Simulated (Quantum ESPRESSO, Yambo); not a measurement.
# BN (R3m): G0W0 with Yambo, start to end, part 2 of 3

How does a plane-wave GW calculation on BN (R3m) run from the first input to the gap?

Quantum ESPRESSO 7.5 and Yambo 5.3.0; LDA and many-body steps on it, plane waves. Known limits of the many-body steps: not at the basis limit; coarse k mesh.

So far. Step 2 (Ground state): The gap is indirect, with the least direct gap 0.69 eV higher. Step 3 (Bands along the symmetry lines): The gap is 4.076 eV, −0.018 eV from the run before at this level.

### 4. Empty states on the mesh, 4×4×4 mesh, 45 bands

Level of this step: DFT, LDA, plane waves, norm-conserving pseudopotentials (Quantum ESPRESSO).

The sums over transitions need many empty states on a uniform mesh; this step solves for them.

File pw.in:

```
&control
  calculation = 'nscf'
  prefix = 'x'
  outdir = 'o'
  pseudo_dir = 'pseudo'
/
&system
  ibrav = 0
  nat = 2
  ntyp = 2
  ecutwfc = 72.0
  nbnd = 45
  force_symmorphic = .true.
/
&electrons
  conv_thr = 1e-9
  electron_maxstep = 80
  diago_full_acc = .true.
  diago_thr_init = 5e-6
/
ATOMIC_SPECIES
  B 10.81 B.upf
  N 14.007 N.upf
CELL_PARAMETERS angstrom
  1.2511217832 0.7223354983 3.3729344033
  -1.2511217832 0.7223354983 3.3729344033
  -0.0000000000 -1.4446709967 3.3729344033
ATOMIC_POSITIONS crystal
  B 0.9996712000 0.9996712000 0.9996712000
  N 0.3327618000 0.3327618000 0.3327618000
K_POINTS automatic
  4 4 4 0 0 0
```

The run is started by

```sh
$ OMP_NUM_THREADS=1 mpirun -n 4 pw.x -nk 4 -in pw.in > pw.out
```

The program printed:

```text
[banner, memory and clock lines left out]
Program PWSCF v.7.5 starts

     Atomic positions and unit cell read from directory:
     o/x.save/

     Message from routine setup:
     using ibrav=0 with symmetry is DISCOURAGED, use correct ibrav instead

     G-vector sticks info

     bravais-lattice index     =            0
     lattice parameter (alat)  =       6.9340  a.u.
     unit-cell volume          =     123.4225 (a.u.)^3
     number of atoms/cell      =            2
     number of atomic types    =            2
     number of electrons       =         8.00
     number of Kohn-Sham states=           45
     kinetic-energy cutoff     =      72.0000  Ry
     charge density cutoff     =     288.0000  Ry
     Exchange-correlation= SLA  PW   NOGX NOGC
                           (   1   4   0   0   0   0   0)

     celldm(1)=   6.933972  celldm(2)=   0.000000  celldm(3)=   0.000000
     celldm(4)=   0.000000  celldm(5)=   0.000000  celldm(6)=   0.000000

     crystal axes: (cart. coord. in units of alat)
               a(1) = (   0.340970   0.196859   0.919231 )
               a(2) = (  -0.340970   0.196859   0.919231 )
               a(3) = (  -0.000000  -0.393718   0.919231 )

     reciprocal axes: (cart. coord. in units 2 pi/alat)
               b(1) = (  1.466404  0.846629  0.362622 )
               b(2) = ( -1.466404  0.846629  0.362622 )
               b(3) = (  0.000000 -1.693257  0.362622 )
     Pseudo is Norm-conserving + core correction, Zval =  3.0
     Generated using ONCVPSP code by D. R. Hamann
     Using radial grid of 1498 points,  4 beta functions with:
     Pseudo is Norm-conserving + core correction, Zval =  5.0
     Generated using ONCVPSP code by D. R. Hamann
     Using radial grid of 1058 points,  4 beta functions with:
     B                 3.00    10.81000     B ( 1.00)
     N                 5.00    14.00700     N ( 1.00)

      6 Sym. Ops. (no inversion) found

   Cartesian axes

     site n.     atom                  positions (alat units)
         1        B      tau(   1) = (  -0.0000000  -0.0000000   2.7567865  )
         2        N      tau(   2) = (  -0.0000000  -0.0000000   0.9176550  )

     number of k points=    13
                       cart. coord. in units 2pi/alat
        k(    1) = (   0.0000000   0.0000000   0.0000000), wk =   0.0312500
        k(    2) = (   0.0000000  -0.4233143   0.0906555), wk =   0.1875000
        k(    3) = (   0.0000000   0.8466287  -0.1813110), wk =   0.0937500
[...]
k(   12) = (   1.0998029   0.2116572  -0.1813110), wk =   0.1875000
        k(   13) = (   0.0000000   0.0000000  -0.5439329), wk =   0.0312500

     Dense  grid:    10205 G-vectors     FFT dimensions: (  40,  40,  40)

     The potential is recalculated from file :
     o/x.save/charge-density

     Starting wfcs are    8 randomized atomic wfcs +   37 random wfcs

     Band Structure Calculation

     End of band structure calculation

          k = 0.0000 0.0000 0.0000 (  1259 PWs)   bands (ev):

   -13.2855   0.0669   2.9699   2.9699   9.1529  15.9408  15.9408  17.2190
    19.1073  29.9463  31.7104  33.4097  33.4097  35.8405  35.8405  40.4329
    44.0902  45.7446  45.7446  46.7351  48.3715  48.3715  52.6631  54.7971
[...]
96.3656  98.7813  98.7813  99.3487 101.5392

          k = 0.0000-0.4233 0.0907 (  1278 PWs)   bands (ev):

[...]
88.9251  93.8735  94.5804  96.6647  99.8925

          k = 0.0000 0.8466-0.1813 (  1278 PWs)   bands (ev):

[...]
60.4283  61.7509  63.0058  64.5756  64.5760  65.4323  68.4749  69.3080
    73.2496  73.8659  74.0089  81.2987  82.0354  85.5077  87.1681  90.2624
    92.8354  93.1100  93.6690  94.1316  96.5690

          k =-0.3666-0.2117 0.1813 (  1281 PWs)   bands (ev):

     [... further k-points ...]

     highest occupied, lowest unoccupied level (ev):     3.7217    8.4011

     XML data file, pseudopotentials, collected wavefunctions
```

It took 2.3 s on 4 MPI ranks of Arm Neoverse V2, shared host; peak memory 0.2 GiB; 8.9 s of CPU time.

Numbers from this step:

```
gap                                                           : 4.679 eV
k of the valence top                                          : 0, 0.25, -0.25
k of the conduction bottom                                    : 0, -0.5, -0.5
least direct gap                                              : 5.326 eV
k points computed                                             : 13
lowest point of the top converged band, above the valence top : 86.0776 eV
```

On this mesh the gap is 4.679 eV. The earlier step found 4.093 eV, so this mesh misses an edge.

### 5. Conversion and set-up

This step: Yambo 5.3.0; conversion and set-up on LDA, plane waves, norm-conserving pseudopotentials.

The states are converted to the many-body program's format and the q mesh is built.

The run is started by

```sh
$ (cd o/x.save; p2y > p2y.log; mv SAVE ../..); yambo > setup.log
```

The program printed:

```text
 Yambo, version 5.3.0

 [02] CORE Variables Setup
 =========================

  [02.01] Unit cells
  ==================

  Cell kind             :  Unknown
  Atoms in the cell     :  B  N
  number of B  atoms    :  1
  number of N  atoms    :  1

  List of atomic masses
  Mass of B     :  10.81000
  Mass of N     :  14.00700

  List of atomic coordinates    : [cc]
  B1       : -0.16754E-15 -0.18891E-09   19.115      order 1
  N1       : -0.64122E-17 -0.62883E-10   6.3630      order 2

  Alat factors          :  6.373922  6.373922  6.373922 [a.u.]
  Direct lattice volume :  123.4225 [a.u.]
  Direct lattice vectors:  A[ 1 ]  A[ 2 ]  A[ 3 ]
   A[ 1 ]:  0.370930  0.214156  1.000000  [iru]
   2.364278  1.365016  6.373922  [cc]
   A[ 2 ]: -0.370930  0.214156  1.000000  [iru]
  -2.364278  1.365016  6.373922  [cc]
   A[ 3 ]: -0.000000 -0.428313  1.000000  [iru]
  -0.000000 -2.730033  6.373922  [cc]

  Recip. lattice volume :  2.009765 [a.u.]
  Recip. lattice vectors:  B[ 1 ]  B[ 2 ]  B[ 3 ]
   B[ 1 ]:  1.347964  0.778247  0.333333  [iku]
   1.328775  0.767169  0.328588  [cc]
   B[ 2 ]: -1.347964  0.778247  0.333333  [iku]
  -1.328775  0.767169  0.328588  [cc]
   B[ 3 ]:  0.10929E-17  -1.5565      0.33333      [iku]
   0.10774E-17  -1.5343      0.32859      [cc]

  [02.02] Symmetries
  ==================

  Inversion symmetry    : yes
  Spatial inversion     : no
  Inversion index       :   7
  K-space Time-reversal : yes
  Magnetic symmetries   : no
  Time-reversal derived K-space symmetries:   7  12
  Group table correct   : yes
  Symmetries units      :  [cc]

   [S  1]:   1.0000     -0.85657E-17 -0.71545E-16 -0.42401E-17   1.0000      0.58440E-16  0.51311E-17 -0.10154E-17   1.0000
   [S  2]: -0.50000      0.86603     -0.71545E-16 -0.86603     -0.50000      0.58440E-16 -0.85585E-11 -0.14824E-10   1.0000
   [S  3]: -0.50000     -0.86603     -0.71545E-16  0.86603     -0.50000      0.58440E-16  0.85585E-11 -0.14824E-10   1.0000
   [S  4]:  -1.0000     -0.85657E-17 -0.71545E-16  0.42401E-17   1.0000      0.58440E-16 -0.51311E-17 -0.10154E-17   1.0000
   [S  5]:  0.50000      0.86603     -0.71545E-16  0.86603     -0.50000      0.58440E-16  0.85585E-11 -0.14824E-10   1.0000
   [S  6]:  0.50000     -0.86603     -0.71545E-16 -0.86603     -0.50000      0.58440E-16 -0.85585E-11 -0.14824E-10   1.0000
   [S* 7]:  -1.0000      0.85657E-17  0.71545E-16  0.42401E-17  -1.0000     -0.58440E-16 -0.51311E-17  0.10154E-17  -1.0000
   [S* 8]:  0.50000     -0.86603      0.71545E-16  0.86603      0.50000     -0.58440E-16  0.85585E-11  0.14824E-10  -1.0000
   [S* 9]:  0.50000      0.86603      0.71545E-16 -0.86603      0.50000     -0.58440E-16 -0.85585E-11  0.14824E-10  -1.0000
   [S*10]:   1.0000      0.85657E-17  0.71545E-16 -0.42401E-17  -1.0000     -0.58440E-16  0.51311E-17  0.10154E-17  -1.0000
[...]
K [ 8]         [rlu]:  0.250000  0.250000  0.250000
[...]
K [ 9]         [rlu]:  0.250000  0.250000 -0.500000
[...]
K [10]         [rlu]:  0.250000  0.250000 -0.250000
[...]
K [11]         [rlu]:  0.250000 -0.500000 -0.500000
[...]
K [12]         [rlu]:  0.250000 -0.500000 -0.250000
         WF components:  1270
  K [13]         [rlu]: -0.500000 -0.500000 -0.500000
         WF components:  1278

  [02.05] Energies & Occupations
  ==============================

  [X] === General ===
  [X] Electronic Temperature                        :  0.000000  0.000000 [eV K]
  [X] Bosonic    Temperature                        :  0.000000  0.000000 [eV K]
  [X] Finite Temperature mode                       : no
  [X] El. density                                   :  0.43741E+24 [cm-3]
  [X] Fermi Level                                   :  3.721718 [eV]

  [X] === Gaps and Widths ===
  [X] Conduction Band Min                           :  4.679371 [eV]
  [X] Valence Band Max                              :  0.000000 [eV]
  [X] Filled Bands                                  :   4
  [X] Empty Bands                                   :    5   45
  [X] Direct Gap                                    :  5.325791 [eV]
  [X] Direct Gap localized at k                     :   7
  [X] Indirect Gap                                  :  4.679371 [eV]
  [X] Indirect Gap between kpts                     :   6   7
  [X] Last valence band width                       :  2.413248 [eV]
  [X] 1st conduction band width                     :  5.676041 [eV]

  E @ K [ 1]:  [eV]
  -17.00720  -3.65485  -0.75187  -0.75187   5.43121  12.21911  12.21911  13.49730
  occ @ K [ 1]
[...]
E @ K [ 2]:  [eV]
[...]
occ @ K [ 2]
[...]
E @ K [ 3]:  [eV]
[...]
occ @ K [ 3]
[...]
E @ K [ 8]:  [eV]
[...]
occ @ K [ 8]
[...]
E @ K [ 9]:  [eV]
[...]
occ @ K [ 9]
[...]
E @ K [10]:  [eV]
[...]
occ @ K [10]
[...]
E @ K [11]:  [eV]
[...]
occ @ K [11]
[...]
E @ K [12]:  [eV]
[...]
occ @ K [12]
[...]
E @ K [13]:  [eV]
  -16.72961  -5.68726  -0.76948  -0.76948  10.35541  12.14606  12.14606  12.89632
  occ @ K [13]
   2.000000  2.000000  2.000000  2.000000  0.000000  0.000000  0.000000  0.000000

 [03] Transferred momenta grid and indexing
 ==========================================

 IBZ Q-points                                      :  13
 BZ  Q-points                                      :   64

 K/Q-points units:
 rlu = crystal or reduced units; cc = cartesian coordinates; iku = interal k-units

 Q [ 1]         [rlu]:  0.000000  0.000000  0.000000
 Q [ 2]         [rlu]:  0.64057E-17  0.64057E-17  0.25000
 Q [ 3]         [rlu]: -0.12811E-16 -0.12811E-16 -0.50000
[...]
Q [ 8]         [rlu]:  0.250000  0.250000  0.250000
 Q [ 9]         [rlu]:  0.250000  0.250000  0.500000
 Q [10]         [rlu]:  0.250000  0.250000 -0.250000
 Q [11]         [rlu]:  0.250000  0.500000  0.500000
 Q [12]         [rlu]:  0.250000  0.500000  0.750000
 Q [13]         [rlu]: -0.500000 -0.500000 -0.500000

  [03.01] X indexes
  =================

   [03.01.01] Sigma indexes
   ========================

 [06] Game Over & Game summary
```

[end of part 2 of 3]

[Paths, hosts, dates, memory and timing lines, banners, echoed tables and standing remarks are left out of the program output.]

[Logs are printed without paths, hosts, clocks, repeated set-up lines and the standing remarks that a program may print on its own settings, such as how far it seeks lower states.]

[Runs of the session that timed out or met a known fault of the program may be left out.]

[Hosts, paths, dates, database ids (printed as entryN), source tags and the programs' standing remarks are cut or masked in the printed files.]
